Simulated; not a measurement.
# H_i (bond centre, by O) (−1) in a 84-atom cell of NbPO5 (P4/n)

Aim: the structure, spin and electronic states of H_i (bond centre, by O) in NbPO5 (P4/n) with charge −1. The model is a cell of 84 host atoms with 1 H put in.

Calculated with an electronic-structure code; plane-wave PAW DFT, LDA; relaxation and single points of a defect supercell at fixed charge in a uniform background.

### 1. Set-up

The cell holds 85 atoms: 12 Nb, 12 P, 60 O and 1 H. Cell: a = 9.048 Å, b = 9.048 Å, c = 11.958 Å, α = 90.0°, β = 90.0°, γ = 90.0°. It derives from NbPO5 (space group P4/n). Nearest the centre at fractional (0.250, 0.750, 0.671): H85 at 0.00 Å, Nb57 at 0.82 Å, O37 at 0.96 Å, O77 at 2.22 Å, O79 at 2.22 Å, O81 at 2.22 Å, O83 at 2.22 Å, O65 at 3.03 Å. The cell carries charge −1.

The host's dielectric constants go in as inputs: (4.27, 4.27, 4.29) for the electrons alone, (14.26, 14.26, 9.26) with the ions, computed on the host (DFPT, LDA).

The cell's shortest repeat is 9.0 Å.

### 2. Relaxation, LDA

Each atom starts 0.08 Å or so off its site in a random direction: a symmetric start keeps its symmetry, and would miss off-centre moves and Jahn–Teller distortions. Forces are taken at the zone centre alone. The cell holds 1 electron more than the neutral one, with a uniform background that keeps it neutral on the whole.

Input file qm1.relax/input.yaml:

```yaml
crystal:
  lattice:
    - [6.39761135, 6.39761135, 0.0]
    - [-6.39761135, 6.39761135, 0.0]
    - [0.0, 0.0, 11.95752969]
  atoms:
    - { symbol: Nb, position: [0.25, 0.75, 0.07347999] }
    - { symbol: Nb, position: [0.75, 0.25, 0.07347999] }
    - { symbol: Nb, position: [0.25, 0.25, 0.25985334] }
    - { symbol: Nb, position: [0.75, 0.75, 0.25985334] }
    - { symbol: P, position: [0.0, 0.5, 0.16666667] }
    - { symbol: P, position: [0.5, 0.0, 0.16666667] }
    - { symbol: P, position: [0.0, 0.0, 0.16666667] }
    - { symbol: P, position: [0.5, 0.5, 0.16666667] }
    - { symbol: O, position: [0.25, 0.75, 0.25814948] }
    - { symbol: O, position: [0.75, 0.25, 0.25814948] }
    - { symbol: O, position: [0.25, 0.25, 0.07518386] }
    - { symbol: O, position: [0.75, 0.75, 0.07518386] }
    - { symbol: O, position: [0.40879793, 0.39639752, 0.23997512] }
    - { symbol: O, position: [0.90879793, 0.89639752, 0.23997512] }
    - { symbol: O, position: [0.09120207, 0.10360248, 0.23997512] }
    - { symbol: O, position: [0.59120207, 0.60360248, 0.23997512] }
    - { symbol: O, position: [0.10360248, 0.40879793, 0.23997512] }
    - { symbol: O, position: [0.60360248, 0.90879793, 0.23997512] }
    - { symbol: O, position: [0.39639752, 0.09120207, 0.23997512] }
    - { symbol: O, position: [0.89639752, 0.59120207, 0.23997512] }
    - { symbol: O, position: [0.09120207, 0.60360248, 0.09335822] }
    - { symbol: O, position: [0.59120207, 0.10360248, 0.09335822] }
    - { symbol: O, position: [0.40879793, 0.89639752, 0.09335822] }
    - { symbol: O, position: [0.90879793, 0.39639752, 0.09335822] }
    - { symbol: O, position: [0.39639752, 0.59120207, 0.09335822] }
    - { symbol: O, position: [0.89639752, 0.09120207, 0.09335822] }
    - { symbol: O, position: [0.10360248, 0.90879793, 0.09335822] }
    - { symbol: O, position: [0.60360248, 0.40879793, 0.09335822] }
    - { symbol: Nb, position: [0.25, 0.75, 0.40681332] }
    - { symbol: Nb, position: [0.75, 0.25, 0.40681332] }
    - { symbol: Nb, position: [0.25, 0.25, 0.59318668] }
    - { symbol: Nb, position: [0.75, 0.75, 0.59318668] }
    - { symbol: P, position: [0.0, 0.5, 0.5] }
    - { symbol: P, position: [0.5, 0.0, 0.5] }
    - { symbol: P, position: [0.0, 0.0, 0.5] }
    - { symbol: P, position: [0.5, 0.5, 0.5] }
    - { symbol: O, position: [0.25, 0.75, 0.59148281] }
    - { symbol: O, position: [0.75, 0.25, 0.59148281] }
    - { symbol: O, position: [0.25, 0.25, 0.40851719] }
    - { symbol: O, position: [0.75, 0.75, 0.40851719] }
    - { symbol: O, position: [0.40879793, 0.39639752, 0.57330845] }
    - { symbol: O, position: [0.90879793, 0.89639752, 0.57330845] }
    - { symbol: O, position: [0.09120207, 0.10360248, 0.57330845] }
    - { symbol: O, position: [0.59120207, 0.60360248, 0.57330845] }
    - { symbol: O, position: [0.10360248, 0.40879793, 0.57330845] }
    - { symbol: O, position: [0.60360248, 0.90879793, 0.57330845] }
    - { symbol: O, position: [0.39639752, 0.09120207, 0.57330845] }
    - { symbol: O, position: [0.89639752, 0.59120207, 0.57330845] }
    - { symbol: O, position: [0.09120207, 0.60360248, 0.42669155] }
    - { symbol: O, position: [0.59120207, 0.10360248, 0.42669155] }
    - { symbol: O, position: [0.40879793, 0.89639752, 0.42669155] }
    - { symbol: O, position: [0.90879793, 0.39639752, 0.42669155] }
    - { symbol: O, position: [0.39639752, 0.59120207, 0.42669155] }
    - { symbol: O, position: [0.89639752, 0.09120207, 0.42669155] }
    - { symbol: O, position: [0.10360248, 0.90879793, 0.42669155] }
    - { symbol: O, position: [0.60360248, 0.40879793, 0.42669155] }
    - { symbol: Nb, position: [0.25, 0.75, 0.74014666] }
    - { symbol: Nb, position: [0.75, 0.25, 0.74014666] }
    - { symbol: Nb, position: [0.25, 0.25, 0.92652001] }
    - { symbol: Nb, position: [0.75, 0.75, 0.92652001] }
    - { symbol: P, position: [0.0, 0.5, 0.83333333] }
    - { symbol: P, position: [0.5, 0.0, 0.83333333] }
    - { symbol: P, position: [0.0, 0.0, 0.83333333] }
    - { symbol: P, position: [0.5, 0.5, 0.83333333] }
    - { symbol: O, position: [0.25, 0.75, 0.92481614] }
    - { symbol: O, position: [0.75, 0.25, 0.92481614] }
    - { symbol: O, position: [0.25, 0.25, 0.74185052] }
    - { symbol: O, position: [0.75, 0.75, 0.74185052] }
    - { symbol: O, position: [0.40879793, 0.39639752, 0.90664178] }
    - { symbol: O, position: [0.90879793, 0.89639752, 0.90664178] }
    - { symbol: O, position: [0.09120207, 0.10360248, 0.90664178] }
    - { symbol: O, position: [0.59120207, 0.60360248, 0.90664178] }
    - { symbol: O, position: [0.10360248, 0.40879793, 0.90664178] }
    - { symbol: O, position: [0.60360248, 0.90879793, 0.90664178] }
    - { symbol: O, position: [0.39639752, 0.09120207, 0.90664178] }
    - { symbol: O, position: [0.89639752, 0.59120207, 0.90664178] }
    - { symbol: O, position: [0.09120207, 0.60360248, 0.76002488] }
    - { symbol: O, position: [0.59120207, 0.10360248, 0.76002488] }
    - { symbol: O, position: [0.40879793, 0.89639752, 0.76002488] }
    - { symbol: O, position: [0.90879793, 0.39639752, 0.76002488] }
    - { symbol: O, position: [0.39639752, 0.59120207, 0.76002488] }
    - { symbol: O, position: [0.89639752, 0.09120207, 0.76002488] }
    - { symbol: O, position: [0.10360248, 0.90879793, 0.76002488] }
    - { symbol: O, position: [0.60360248, 0.40879793, 0.76002488] }
    - { symbol: H, position: [0.25, 0.75, 0.671384] }
  host:
    repeats: [1, 1, 3]
    atoms:
      - { symbol: Nb, position: [0.25, 0.75, 0.22043997] }
      - { symbol: Nb, position: [0.75, 0.25, 0.22043997] }
      # ... 26 more atoms of the perfect host
total_charge: -1
basis:
  ecutwfc: 420
  xc_grid: 2
hamiltonian:
  xc: lda
kpoints:
  mp_grid: { grid: [1, 1, 1] }
scf:
  occupations: { method: fixed }
  max_iter: 100
output:
  forces: true
  charged_corrections:
    epsilon: [4.27, 4.27, 4.29]
    static_epsilon: [14.26, 14.26, 9.26]
    defect_position: [0.25, 0.75, 0.671384]
relax:
  f_tol: 0.03
  max_steps: 80
  random_displacement: { amplitude: 0.08, seed: 6953 }
checkpoint:
  write: "../qm1.relax.run"
  compress: false
  write_wavefunctions: true
  write_every: 100000
```

The run is started by

```
$ dft run input.yaml --threads 4 --pin off --max-ram 6594MiB --backend cpu --events-out ev --progress --plain --runs-dir out
```

Numbers of over 12 decimals in the logs are rounded to 6 here.

The program printed:

```text
[... repeated set-up lines and file paths are left out, and long positions are rounded to six places ...]
Engine: dft, aarch64-unknown-linux-gnu
Pseudopotentials: kind: paw
Pseudopotential: Nb, paw, valence charge 13, recommended cutoff 420 eV (normal), Nb.paw
Pseudopotential: P, paw, valence charge 5, recommended cutoff 420 eV (normal), P.paw
Pseudopotential: O, paw, valence charge 6, recommended cutoff 420 eV (normal), O.paw
Pseudopotential: H, paw, valence charge 1, recommended cutoff 420 eV (normal), H.paw
Functional definition: SPW92
  exchange = slater_x
  correlation = pw_c
Crystal: 85 atoms, lattice volume = 978.830 Å³
Basis set: ecut = 420 eV, 19123 PW (Γ), exchange–correlation on 128×128×160 points (8 copies of the dense FFT grid, shifted against one another)
Bands: 374, of which v1, the nominal top of the filled ones, is band 289 counted from 1 (288 counted from 0)
Symmetry: 1 space group operations
k-points: 1
Non-local potential: Nb, projectors of the file, l = 0: 3, l = 1: 2, l = 2: 2, l = 3: 1
Non-local potential: P, projectors of the file, l = 0: 2, l = 1: 2, l = 2: 2
Non-local potential: O, projectors of the file, l = 0: 2, l = 1: 2, l = 2: 1
Non-local potential: H, projectors of the file, l = 0: 2, l = 1: 1
PAW form: soft (Blöchl's): semilocal exchange-correlation on the pseudo side does not see the compensation charge
PAW frozen core: Nb, regenerated for the run's functional, and the local potential with it (the file was generated under x = pbe(κ = 0.804, μ = 0.219515), c = pbe(β = 0.066725))
PAW frozen core: P, regenerated for the run's functional, and the local potential with it (the file was generated under x = pbe(κ = 0.804, μ = 0.219515), c = pbe(β = 0.066725))
PAW frozen core: O, regenerated for the run's functional, and the local potential with it (the file was generated under x = pbe(κ = 0.804, μ = 0.219515), c = pbe(β = 0.066725))
PAW one-centre angular grid: Nb, 590 points (default); XC on 64 Gauss nodes
PAW one-centre angular grid: P, 110 points (default); XC on 64 Gauss nodes
PAW one-centre angular grid: O, 110 points (default); XC on 64 Gauss nodes
PAW one-centre angular grid: H, 110 points (default); XC on 64 Gauss nodes
Initial density: superposition of atomic densities (neutral atoms scaled as one to the charged cell's electrons: chi_scale 0, normalization atom), corrected by the library's trained network
Initial wavefunctions: pseudopotential atomic-orbital guess
Functional: x = slater, c = lda
SCF iter   1: F=—  HF=-95421.074845 eV  |F-HF|=—  |Δ(HF+E_count)|=         —  Δρ=1.41e-1  dr2=5.64e2  ethr=1.77e-3  ⟨swp⟩=6.0  Hψ=1415  notcnv=0  defer=83
preconditioner: auto → Resta (q_TF=auto, 2.499 Å⁻¹)  ε∞=4.8  [insulator: Δε(μ)=0.032 eV  Ē_g=13.401 eV  n_scr=244 (ndim 8)  ℏωp=26.0 eV  f_vac=0.075  ε∞_Penn≈4.8]
SCF iter   2: F=—  HF=-95405.716430 eV  |F-HF|=—  |Δ(HF+E_count)|=    1.54e1  Δρ=1.12e-1  dr2=1.58e2  ethr=1.77e-3  ⟨swp⟩=6.0  Hψ=947  notcnv=0  defer=83
SCF iter   3: F=—  HF=-95375.674055 eV  |F-HF|=—  |Δ(HF+E_count)|=    3.00e1  Δρ=4.69e-2  dr2=3.07e1  ethr=1.77e-3  ⟨swp⟩=8.0  Hψ=1342  notcnv=0  defer=79
SCF iter   4: F=—  HF=-95371.555898 eV  |F-HF|=—  |Δ(HF+E_count)|=    4.12e0  Δρ=4.07e-2  dr2=3.51e1  ethr=1.77e-3  ⟨swp⟩=5.0  Hψ=1114  notcnv=0  defer=81
SCF iter   5: F=—  HF=-95370.744703 eV  |F-HF|=—  |Δ(HF+E_count)|=   8.11e-1  Δρ=2.70e-2  dr2=1.66e1  ethr=1.77e-3  ⟨swp⟩=5.0  Hψ=987  notcnv=0  defer=83
SCF iter   6: F=—  HF=-95368.805217 eV  |F-HF|=—  |Δ(HF+E_count)|=    1.94e0  Δρ=2.03e-2  dr2=1.04e1  ethr=1.77e-3  ⟨swp⟩=5.0  Hψ=680  notcnv=0  defer=82
SCF iter   7: F=—  HF=-95368.933241 eV  |F-HF|=—  |Δ(HF+E_count)|=   1.28e-1  Δρ=1.70e-2  dr2=6.63e0  ethr=1.77e-3  ⟨swp⟩=4.0  Hψ=395  notcnv=0  defer=82
SCF iter   8: F=—  HF=-95368.516862 eV  |F-HF|=—  |Δ(HF+E_count)|=   4.16e-1  Δρ=1.04e-2  dr2=2.02e0  ethr=1.15e-3  ⟨swp⟩=6.0  Hψ=358  notcnv=0  defer=82
SCF iter   9: F=—  HF=-95368.399703 eV  |F-HF|=—  |Δ(HF+E_count)|=   1.17e-1  Δρ=1.10e-2  dr2=1.45e0  ethr=3.49e-4  ⟨swp⟩=5.0  Hψ=458  notcnv=0  defer=83
SCF iter  10: F=—  HF=-95368.397763 eV  |F-HF|=—  |Δ(HF+E_count)|=   1.94e-3  Δρ=1.25e-2  dr2=3.34e0  ethr=2.51e-4  ⟨swp⟩=6.0  Hψ=370  notcnv=0  defer=82  recentre
[...]
SCF iter  91: F=—  HF=-95368.224481 eV  |F-HF|=—  |Δ(HF+E_count)|=   1.44e-3  Δρ=2.60e-3  dr2=4.41e-2  ethr=5.93e-6  ⟨swp⟩=1.0  Hψ=297  notcnv=0  defer=80
SCF iter  92: F=—  HF=-95368.225134 eV  |F-HF|=—  |Δ(HF+E_count)|=   6.53e-4  Δρ=8.00e-3  dr2=4.63e-1  ethr=5.93e-6  ⟨swp⟩=1.0  Hψ=297  notcnv=0  defer=81  recentre
SCF iter  93: F=—  HF=-95368.225223 eV  |F-HF|=—  |Δ(HF+E_count)|=   8.96e-5  Δρ=7.37e-3  dr2=3.91e-1  ethr=5.93e-6  ⟨swp⟩=2.0  Hψ=395  notcnv=0  defer=78
SCF iter  94: F=—  HF=-95368.224531 eV  |F-HF|=—  |Δ(HF+E_count)|=   6.92e-4  Δρ=7.46e-3  dr2=4.84e-1  ethr=5.93e-6  ⟨swp⟩=1.0  Hψ=297  notcnv=0  defer=78
SCF iter  95: F=—  HF=-95368.224505 eV  |F-HF|=—  |Δ(HF+E_count)|=   2.58e-5  Δρ=7.20e-3  dr2=1.01e0  ethr=5.93e-6  ⟨swp⟩=1.0  Hψ=297  notcnv=0  defer=80
SCF iter  96: F=—  HF=-95368.224558 eV  |F-HF|=—  |Δ(HF+E_count)|=   5.29e-5  Δρ=3.36e-3  dr2=1.23e-1  ethr=5.93e-6  ⟨swp⟩=2.0  Hψ=298  notcnv=0  defer=80
SCF iter  97: F=—  HF=-95368.224472 eV  |F-HF|=—  |Δ(HF+E_count)|=   8.56e-5  Δρ=2.55e-3  dr2=3.43e-2  ethr=5.93e-6  ⟨swp⟩=2.0  Hψ=304  notcnv=0  defer=78
SCF iter  98: F=—  HF=-95368.226265 eV  |F-HF|=—  |Δ(HF+E_count)|=   1.79e-3  Δρ=4.41e-3  dr2=3.37e-1  ethr=5.93e-6  ⟨swp⟩=2.0  Hψ=740  notcnv=0  recentre
SCF iter  99: F=—  HF=-95368.226266 eV  |F-HF|=—  |Δ(HF+E_count)|=   1.51e-6  Δρ=4.96e-3  dr2=4.50e-1  ethr=5.93e-6  ⟨swp⟩=2.0  Hψ=676  notcnv=0
SCF iter 100: F=—  HF=-95368.226255 eV  |F-HF|=—  |Δ(HF+E_count)|=   1.18e-5  Δρ=5.26e-3  dr2=5.17e-1  ethr=5.93e-6  ⟨swp⟩=1.0  Hψ=675  notcnv=0
Error: did not converge after 100 iterations: dr2 = 5.17e-1 (threshold 2.25e-5), under the density mixer `msr1`, which `scf.mixing.algorithm: auto` chose by the deck's other keys (type `scf.mixing.algorithm: msr1` to keep it); [...]
```

It took 51 s on 4 threads of Arm Neoverse V2, shared host; peak memory 1.1 GiB.

Residual by cycle:

cycle, log10 residual and a bar from the least value:
```
        1        2.8 ##############################
       10        0.5 ##############
       19       -1.3 
       28       -0.2 #########
       37        0.3 ############
       46       -0.2 ########
       55       -0.6 ######
       64       -0.3 #######
       73        0.4 #############
       82       -0.9 ###
       91       -1.4 
      100       -0.3 ########
```

No converged result was reached; the numbers in the log don't describe the system.

After 100 cycles the residual stands at 0.52, against 0.46 at cycle 51 and a least value of 0.034. The cap of 100 cycles in the input ended the loop.

The program's message: “Error: did not converge after 100 iterations: dr2 = 5.17e-1 (threshold 2.25e-5), under the density mixer `msr1`, which `scf.mixing.algorithm: auto` chose by the deck's other keys (type `scf.mixing.alg …”

[end of part 1 of 3]

[Logs are printed without paths, hosts, clocks, repeated set-up lines and the standing remarks that a program may print on its own settings, such as how far it seeks lower states.]

[Hosts, paths, dates, database ids (printed as entryN), source tags and the programs' standing remarks are cut or masked in the printed files.]

[A defect's name tells the site on which it was built; relaxed atoms can leave that site.]

[For some hosts the program warned that the k-mesh of the response run may be too coarse for force constants and the static dielectric constant; such warnings are not shown here.]
